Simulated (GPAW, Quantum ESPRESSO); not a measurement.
**Near-edge structure at the Ti L₃ edge of TiS2 (P-3m1)**

Aim: the Ti L₃ edge of TiS2 (P-3m1) by two routes, a Lanczos recursion (XSpectra) and a sum over empty bands (GPAW), to see which features are robust.

Calculated with Quantum ESPRESSO 7.5; core-hole supercells, plane-wave PAW PBE (first program; GPAW 26.7.0 follows as the second).

Most raw output is cut from this account.

The database entry behind the starting cell is an old determination (1949), so it need not match the best structure at ambient conditions.

### 1. The structure

It takes space group P-3m1 (No. 164, trigonal). The conventional cell has a = 3.412 Å, b = 3.412 Å, c = 5.695 Å, α = 90.00°, β = 90.00°, γ = 120.00°. Nearest to Ti lie 6 S at 2.43 Å. S has 3 Ti at 2.43 Å nearest. Farther neighbours and most contacts between anions are not listed.

### 2. The field without a hole (Quantum ESPRESSO)

A plain self-consistent run shows whether there is a gap, which decides the set-up of the core-hole run.

The PAW data sets are made with ld1.x, with reconstruction data.

Input file scf.in:

```
&control
   calculation='scf', prefix='x', pseudo_dir='../pp', outdir='tmp', tprnfor=.true.
/
&system
   ibrav=0, nat=3, ntyp=2, nbnd=12
   ecutwfc=40, ecutrho=330
   occupations='smearing', smearing='mv', degauss=0.015
/
&electrons
   conv_thr=3.0e-08, electron_maxstep=120
   mixing_beta=0.5
/
ATOMIC_SPECIES
Ti3 1.0 Ti.pbe-nx-kjpaw.UPF
S 1.0 S.pbe-nl-kjpaw.UPF
CELL_PARAMETERS angstrom
  3.41200000 0.00000000 0.00000000
  -1.70600000 2.95487868 0.00000000
  0.00000000 0.00000000 5.69500000
ATOMIC_POSITIONS crystal
Ti3  0.00000000 0.00000000 0.00000000
S    0.66666667 0.33333333 0.75000000
S    0.33333333 0.66666667 0.25000000
K_POINTS automatic
9 9 5 0 0 0
```

On the command line:

```
OMP_NUM_THREADS=1 mpirun --oversubscribe --bind-to none -np 4 pw.x -nk 4 -in scf.in > scf.out
```

The job ended after 6.5 s (4 MPI ranks of Intel Xeon Platinum 8375C at 2.90GHz (Ice Lake), shared host; peak memory 0.1 GiB; 25 s of CPU time).

Absorbing atoms carry a label of their own (element plus a letter or digit), as the spectrum program needs them as separate species.

The mesh shows no gap, so the system is treated as a metal and the core electron is put at the Fermi level (neutral cell).

### 3. Spectrum without a core hole, Ti atom 1 (Quantum ESPRESSO)

Without a hole the spectrum is the empty density of states of the right symmetry on the absorber, weighted by matrix elements. It needs only the small cell and serves as the baseline.

The absorber has 6 S at 2.43 Å (octahedral, site symmetry -3m).

Input file xspectra.in:

```
&input_xspectra
   calculation='xanes_dipole', edge='L3'
   prefix='x', outdir='tmp', xiabs=1, xe0=6.2393
   xonly_plot=.false., x_save_file='xanes.sav'
   xniter=3000, xcheck_conv=20, xerror=0.005
   xcoordcrys=.false., xepsilon(1)=1, xepsilon(2)=0, xepsilon(3)=0
/
&plot
   xnepoint=413, xemin=-10, xemax=45, terminator=.true., cut_occ_states=.true.
   xgamma=0.4
/
&pseudos
   filecore='../Ti.wfc'
/
&cut_occ
   cut_desmooth=0.1, cut_stepl=0.05, cut_stepu=0.05, cut_ierror=1e-5
/
10 10 5 0 0 0
```

On the command line:

```
OMP_NUM_THREADS=1 mpirun --oversubscribe --bind-to none -np 4 xspectra.x -nk 4 -in xspectra.in > xspectra.out
```

It took 2 min on 4 MPI ranks; peak memory 0.11 GiB.

The Ti L₃ spectrum, Ti atom 1, no core hole (energy from the energy zero of the input (xe0, at the border of filled and empty states); intensity scaled to a mean of 1 over the first 20 eV; the points at xe0, where the cut of filled states can leave a spike, are interpolated; polarised curves are means over the symmetry-equivalent atoms):

| E (eV) | isotropic | ε ⊥ c | ε ∥ c |
| --- | --- | --- | --- |
| -2.0 | 0.15 | 0.15 | 0.16 |
| -1.5 | 0.21 | 0.21 | 0.22 |
| -1.0 | 0.32 | 0.31 | 0.33 |
| -0.5 | 0.55 | 0.53 | 0.58 |
| 0.0 | 1.39 | 1.33 | 1.51 |
| 0.5 | 2.56 | 2.46 | 2.76 |
| 1.0 | 3.52 | 3.60 | 3.36 |
| 1.5 | 5.15 | 5.64 | 4.16 |
| 2.0 | 3.71 | 3.70 | 3.71 |
| 2.5 | 2.41 | 2.32 | 2.58 |
| 3.0 | 3.47 | 3.29 | 3.83 |
| 3.5 | 3.51 | 3.38 | 3.76 |
| 4.0 | 2.14 | 2.07 | 2.26 |
| 4.5 | 0.89 | 0.87 | 0.94 |
| 5.0 | 0.46 | 0.45 | 0.48 |
| 5.5 | 0.31 | 0.30 | 0.31 |
| 6.0 | 0.26 | 0.26 | 0.25 |
| 6.5 | 0.27 | 0.28 | 0.25 |
| 7.0 | 0.34 | 0.36 | 0.29 |
| 7.5 | 0.40 | 0.42 | 0.35 |
| 8.0 | 0.51 | 0.54 | 0.45 |
| 8.5 | 0.57 | 0.60 | 0.52 |
| 9.0 | 0.65 | 0.69 | 0.58 |
| 9.5 | 0.77 | 0.80 | 0.71 |
| 10.0 | 0.64 | 0.64 | 0.64 |
| 10.5 | 0.58 | 0.56 | 0.63 |
| 11.0 | 0.54 | 0.51 | 0.60 |
| 11.5 | 0.55 | 0.54 | 0.57 |
| 12.0 | 0.58 | 0.57 | 0.59 |
| 12.5 | 0.46 | 0.46 | 0.46 |
| 13.0 | 0.39 | 0.41 | 0.37 |
| 13.5 | 0.36 | 0.37 | 0.33 |
| 14.0 | 0.30 | 0.30 | 0.28 |
| 14.5 | 0.28 | 0.28 | 0.27 |
| 15.0 | 0.27 | 0.27 | 0.26 |
| 15.5 | 0.25 | 0.26 | 0.24 |
| 16.0 | 0.27 | 0.27 | 0.28 |
| 16.5 | 0.26 | 0.25 | 0.27 |
| 17.0 | 0.24 | 0.24 | 0.26 |
| 17.5 | 0.23 | 0.22 | 0.25 |
| 18.0 | 0.24 | 0.24 | 0.25 |
| 18.5 | 0.24 | 0.25 | 0.22 |
| 19.0 | 0.23 | 0.24 | 0.21 |
| 19.5 | 0.25 | 0.25 | 0.26 |
| 20.0 | 0.24 | 0.23 | 0.25 |
| 20.5 | 0.26 | 0.25 | 0.28 |
| 21.0 | 0.29 | 0.28 | 0.31 |
| 21.5 | 0.30 | 0.29 | 0.32 |
| 22.0 | 0.28 | 0.27 | 0.30 |
| 22.5 | 0.29 | 0.28 | 0.30 |
| 23.0 | 0.31 | 0.32 | 0.30 |
| 23.5 | 0.29 | 0.30 | 0.25 |
| 24.0 | 0.24 | 0.25 | 0.21 |
| 24.5 | 0.21 | 0.22 | 0.21 |
| 25.0 | 0.23 | 0.22 | 0.24 |
| 25.5 | 0.23 | 0.23 | 0.24 |
| 26.0 | 0.23 | 0.23 | 0.23 |
| 26.5 | 0.23 | 0.23 | 0.23 |
| 27.0 | 0.24 | 0.24 | 0.24 |
| 27.5 | 0.24 | 0.24 | 0.24 |
| 28.0 | 0.25 | 0.25 | 0.24 |
| 28.5 | 0.25 | 0.26 | 0.22 |
| 29.0 | 0.24 | 0.24 | 0.22 |
| 29.5 | 0.20 | 0.20 | 0.20 |
| 30.0 | 0.20 | 0.19 | 0.21 |
| 30.5 | 0.18 | 0.17 | 0.20 |
| 31.0 | 0.17 | 0.16 | 0.18 |
| 31.5 | 0.16 | 0.16 | 0.18 |
| 32.0 | 0.15 | 0.15 | 0.17 |

Main maxima below 30 eV (height): 1.6 eV (5.24), 3.2 eV (3.74) and 9.5 eV (0.77). At an L edge the dipole rule selects empty d (and weakly s) states on the absorber, and the strong line at the onset measures the empty part of its d band. 2p–3d multiplets, which reshape such L edges, aren't in a one-electron spectrum.

### 4. Another broadening

The final state's lifetime shortens with energy, so measured features broaden above the edge; the saved Lanczos coefficients are redrawn with a width that grows.

Input file xspectra_plot.in:

```
&input_xspectra
   calculation='xanes_dipole', edge='L3'
   prefix='x', outdir='tmp', xiabs=1, xe0=6.2393
   xonly_plot=.true., x_save_file='xanes.sav'
   xniter=3000, xcheck_conv=20, xerror=0.005
   xcoordcrys=.false., xepsilon(1)=1, xepsilon(2)=0, xepsilon(3)=0
/
&plot
   xnepoint=413, xemin=-10, xemax=45, terminator=.true., cut_occ_states=.true.
   gamma_mode='variable', gamma_energy(1)=4, gamma_energy(2)=25, gamma_value(1)=0.3, gamma_value(2)=2.5
/
&pseudos
   filecore='../Ti.wfc'
/
&cut_occ
   cut_desmooth=0.1, cut_stepl=0.05, cut_stepu=0.05, cut_ierror=1e-5
/
10 10 5 0 0 0
```

On the command line:

```
OMP_NUM_THREADS=1 xspectra.x -in xspectra_plot.in > xspectra_plot.out
```

The job ended after 37 s (1 MPI rank; peak memory 0.13 GiB).

With a Lorentzian half width 0.3 eV up to 4 eV, rising linearly to 2.5 eV at 25 eV, the maxima are 1.6 eV (5.79), 3.2 eV (3.96) and 9.5 eV (0.63).

### 5. Supercell without a hole, the energy reference (Quantum ESPRESSO)

The photon energy needs a difference of total energies, so the cell and mesh of the coming hole run are first run without a hole.

Input file scf.in:

```
&control
   calculation='scf', prefix='x', pseudo_dir='../pp', outdir='tmp', tprnfor=.true.
/
&system
   ibrav=0, nat=9, ntyp=2, nbnd=29
   ecutwfc=40, ecutrho=330
   occupations='smearing', smearing='mv', degauss=0.015
/
&electrons
   conv_thr=9.0e-08, electron_maxstep=120
   mixing_beta=0.5
/
ATOMIC_SPECIES
Ti 1.0 Ti.pbe-nx-kjpaw.UPF
S 1.0 S.pbe-nl-kjpaw.UPF
CELL_PARAMETERS angstrom
  0.00000000 -5.90975736 0.00000000
  5.11800000 -2.95487868 0.00000000
  -1.70600000 2.95487868 5.69500000
ATOMIC_POSITIONS crystal
Ti   0.00000000 0.00000000 0.00000000
Ti   0.33333333 0.33333333 0.00000000
Ti   0.66666667 0.66666667 0.00000000
S    0.91666667 0.58333333 0.75000000
S    0.25000000 0.91666667 0.75000000
S    0.58333333 0.25000000 0.75000000
S    0.75000000 0.08333333 0.25000000
S    0.08333333 0.41666667 0.25000000
S    0.41666667 0.75000000 0.25000000
K_POINTS automatic
5 5 5 0 0 0
```

On the command line:

```
OMP_NUM_THREADS=1 mpirun --oversubscribe --bind-to none -np 4 pw.x -nk 4 -in scf.in > scf.out
```

Elapsed: 43 s, on 4 MPI ranks; peak memory 0.23 GiB; 2.9 min of CPU time.

Reference energy: -134887.823 eV with the cores included.

### 6. The atom with a core hole (Quantum ESPRESSO)

The final state has one core electron fewer, so a PAW data set is made for an atom with that hole.

Input file Ti.pbe-nx-kjpaw-2pch.ld1.in:

```
&input
   title='Ti', zed=22., rel=1, iswitch=3, dft='PBE',
   config='1s2 2s2 2p5 3s2 3p6 4s2 4p0 3d3'
/
&inputp
   file_pseudopw='Ti.pbe-nx-kjpaw-2pch.UPF', author='',
   lpaw=.true.,
   pseudotype=3,
   lloc=-1,
   rcloc=2.55,
   which_augfun='PSQ',
   rmatch_augfun_nc=.true.,
   nlcc=.true.,
   new_core_ps=.true.,
   rcore=1.3,
   tm=.true.,
   zval=5,
   lgipaw_reconstruction=.true., use_paw_as_gipaw=.true.
/
6
4S  1  0  2.00  0.00  2.00  2.75  0.0
4S  1  0  0.00  3.00  2.00  2.75  0.0
4P  2  1  0.00  0.00  2.00  2.75  0.0
4P  2  1  0.00  3.00  2.00  2.75  0.0
3D  3  2  3.00  0.00  1.20  2.30  0.0
3D  3  2  0.00  0.30  1.20  2.30  0.0
```

On the command line:

```
ld1.x < Ti.pbe-nx-kjpaw-2pch.ld1.in > Ti.pbe-nx-kjpaw-2pch.ld1.out
```

Elapsed: 0.91 s, on 1 MPI rank; peak memory 0.13 GiB.

### 7. Supercell with XCH, Ti atom 1 (Quantum ESPRESSO)

The holes are 5.9 Å apart. The excited electron is kept in the cell, where it fills the lowest empty states and screens the hole.

scf.in, as its differences from that of step 5:

```diff
@@ -4,3 +4,3 @@
 &system
-   ibrav=0, nat=9, ntyp=2, nbnd=29
+   ibrav=0, nat=9, ntyp=3, nbnd=30
    ecutwfc=40, ecutrho=330
@@ -13,2 +13,3 @@
 ATOMIC_SPECIES
+Ti0 1.0 Ti.pbe-nx-kjpaw-2pch.UPF
 Ti 1.0 Ti.pbe-nx-kjpaw.UPF
@@ -20,3 +21,3 @@
 ATOMIC_POSITIONS crystal
-Ti   0.00000000 0.00000000 0.00000000
+Ti0  0.00000000 0.00000000 0.00000000
 Ti   0.33333333 0.33333333 0.00000000
```

On the command line:

```
OMP_NUM_THREADS=1 mpirun --oversubscribe --bind-to none -np 4 pw.x -nk 4 -in scf.in > scf.out
```

It took 51 s on 4 MPI ranks; peak memory 0.24 GiB.

Energy with the hole: -134431.114 eV, cores included.

### 8. Spectrum with XCH, Ti atom 1 (Quantum ESPRESSO)

The Lanczos recursion gives the spectrum without computing empty bands; each polarisation needs a run of its own on the full k mesh. xe0 is set between filled and empty states, and states below it are cut, here at the Fermi level, which holds the excited electron. The file of filecore holds the core orbital, taken from the hole-free data set.

xspectra.in, as its differences from that of step 3:

```diff
@@ -2,3 +2,3 @@
    calculation='xanes_dipole', edge='L3'
-   prefix='x', outdir='tmp', xiabs=1, xe0=6.2393
+   prefix='x', outdir='tmp', xiabs=1, xe0=6.1808
    xonly_plot=.false., x_save_file='xanes.sav'
@@ -17,2 +17,2 @@
 /
-10 10 5 0 0 0
+6 6 6 0 0 0
```

xspectra_1.in, as its differences from xspectra.in of step 8:

```diff
@@ -5,3 +5,3 @@
    xniter=3000, xcheck_conv=20, xerror=0.005
-   xcoordcrys=.false., xepsilon(1)=1, xepsilon(2)=0, xepsilon(3)=0
+   xcoordcrys=.false., xepsilon(1)=0, xepsilon(2)=0, xepsilon(3)=1
 /
```

On the command line:

```
OMP_NUM_THREADS=1 mpirun --oversubscribe --bind-to none -np 4 xspectra.x -nk 4 -in xspectra.in > xspectra.out
```

Wall time 12 min (4 MPI ranks); peak memory 0.2 GiB.

The Ti L₃ spectrum, Ti atom 1, excited-electron core hole (neutral cell) (energy from the energy zero of the input (xe0, at the border of filled and empty states); intensity scaled to a mean of 1 over the first 20 eV; the points at xe0, where the cut of filled states can leave a spike, are interpolated; polarised curves are means over the symmetry-equivalent atoms):

| E (eV) | isotropic | ε ⊥ c | ε ∥ c |
| --- | --- | --- | --- |
| -2.0 | 0.29 | 0.28 | 0.29 |
| -1.0 | 0.78 | 0.76 | 0.81 |
| 0.0 | 4.42 | 4.35 | 4.57 |
| 1.0 | 4.22 | 4.68 | 3.30 |
| 2.0 | 3.47 | 3.32 | 3.78 |
| 3.0 | 2.04 | 1.95 | 2.24 |
| 4.0 | 0.70 | 0.69 | 0.73 |
| 5.0 | 0.26 | 0.26 | 0.27 |
| 6.0 | 0.20 | 0.20 | 0.19 |
| 7.0 | 0.31 | 0.34 | 0.26 |
| 8.0 | 0.49 | 0.52 | 0.43 |
| 9.0 | 0.64 | 0.68 | 0.58 |
| 10.0 | 0.57 | 0.56 | 0.59 |
| 11.0 | 0.51 | 0.48 | 0.56 |
| 12.0 | 0.53 | 0.53 | 0.54 |
| 13.0 | 0.38 | 0.39 | 0.36 |
| 14.0 | 0.32 | 0.33 | 0.31 |
| 15.0 | 0.29 | 0.29 | 0.28 |
| 16.0 | 0.30 | 0.30 | 0.31 |
| 17.0 | 0.29 | 0.28 | 0.30 |
| 18.0 | 0.30 | 0.29 | 0.30 |
| 19.0 | 0.32 | 0.32 | 0.31 |
| 20.0 | 0.34 | 0.33 | 0.35 |
| 21.0 | 0.43 | 0.41 | 0.46 |
| 22.0 | 0.41 | 0.40 | 0.43 |
| 23.0 | 0.48 | 0.50 | 0.46 |
| 24.0 | 0.40 | 0.41 | 0.36 |
| 25.0 | 0.38 | 0.38 | 0.38 |
| 26.0 | 0.42 | 0.43 | 0.40 |
| 27.0 | 0.47 | 0.47 | 0.47 |
| 28.0 | 0.49 | 0.50 | 0.48 |
| 29.0 | 0.45 | 0.46 | 0.43 |
| 30.0 | 0.44 | 0.42 | 0.49 |
| 31.0 | 0.40 | 0.38 | 0.44 |
| 32.0 | 0.38 | 0.36 | 0.42 |

Main maxima below 30 eV (height): 0.3 eV (6.03), 2.4 eV (4.73), 9.4 eV (0.74) and 27.4 eV (0.51). 

The total-energy difference is 456.71 eV. Two terms are added: -1.50 eV, since the hole is spin-paired here and a spin-polarised one costs that much less in the free atom (computed apart); −2.13 eV, a third of the tabulated L₂–L₃ splitting, since the scalar-relativistic hole is their mean. The photon energy is then 453.08 eV. The tabulated edge of the element is 453.8 eV. The functional leaves an error of a few eV in such absolute values.

### 9. Another broadening

xspectra_plot.in, as its differences from that of step 4:

```diff
@@ -2,3 +2,3 @@
    calculation='xanes_dipole', edge='L3'
-   prefix='x', outdir='tmp', xiabs=1, xe0=6.2393
+   prefix='x', outdir='tmp', xiabs=1, xe0=6.1808
    xonly_plot=.true., x_save_file='xanes.sav'
@@ -17,2 +17,2 @@
 /
-10 10 5 0 0 0
+6 6 6 0 0 0
```

On the command line:

```
OMP_NUM_THREADS=1 xspectra.x -in xspectra_plot.in > xspectra_plot.out
```

Elapsed: 19 s, on 1 MPI rank; peak memory 0.07 GiB.

With a Lorentzian half width 0.3 eV up to 4 eV, rising linearly to 2.5 eV at 25 eV, the maxima are 0.3 eV (6.65), 1.1 eV (4.15), 2.4 eV (5.38) and 9.4 eV (0.59).

### 10. The field without a hole (GPAW)

The second program starts from its own ground state, on the same cell and functional.

Input file scf.py:

```python
import numpy as np
from ase import Atoms
from ase.parallel import parprint, paropen
from gpaw import GPAW, PW, FermiDirac, Mixer, MixerDif, setup_paths
from gpaw.test import gen
setup_paths.insert(0, '.')
gen('Ti', name='nch2p', xcname='PBE', corehole=(2, 1, 0), write_xml=True)
from gpaw.mpi import world
world.barrier()

atoms = Atoms('TiS2',
    cell=[[3.412, 0, 0],
     [-1.706, 2.95487868, 0],
     [0, 0, 5.695]],
    scaled_positions=[[0, 0, 0],
     [0.66666667, 0.33333333, 0.75],
     [0.33333333, 0.66666667, 0.25]],
    pbc=True)
atoms.calc = calc = GPAW(legacy_gpaw=True, mode=PW(500, force_complex_dtype=True), xc='PBE', setups={0: 'nch2p'},
    kpts={'size': (8, 8, 5), 'gamma': True}, occupations=FermiDirac(0.05),
    charge=0, mixer=Mixer(0.1, 5, 50), maxiter=150,
    convergence={'density': 0.0001, 'eigenstates': 1e-6}, txt='scf.txt')
energy = atoms.get_potential_energy() + calc.get_reference_energy()
ef = calc.get_fermi_level()
out = dict(energy=energy, fermi=ef, forces=atoms.get_forces().tolist())
parprint(f'all-electron energy {energy:.4f} eV, Fermi level {ef:.4f} eV')
ev = np.array([[calc.get_eigenvalues(k, s) for k in range(len(calc.get_ibz_k_points()))] for s in range(calc.get_number_of_spins())])
out['homo'], out['lumo'], out['counts'] = ev[ev < ef].max(), ev[ev > ef].min(), sorted(set((ev < ef).sum((0, 2)).tolist()))
out['filled'] = (ev[:, 0] < ef).sum(1).tolist()
import json
with paropen('out.json', 'w') as f:
    json.dump(out, f)
```

On the command line:

```
OMP_NUM_THREADS=1 mpirun -n 4 gpaw python scf.py
```

The mesh shows no gap, so the system is treated as a metal and the core electron is put at the Fermi level (neutral cell).

(Part 1 of 2 ends here.)

[Logs are printed without paths, hosts, clocks, repeated set-up lines and the standing remarks that a program may print on its own settings, such as how far it seeks lower states.]

[Hosts, paths, dates, database ids (printed as entryN), source tags and the programs' standing remarks are cut or masked in the printed files.]

[Lists of maxima count a maximum above −3 eV only where it reaches 4 % of the highest in the window and stands out from its surroundings by 2 % of it (1.5 % where it reaches 55 %); shoulders and weaker maxima are passed over, and of the rest the first, up to two pre-edge ones and the few strongest are named.]
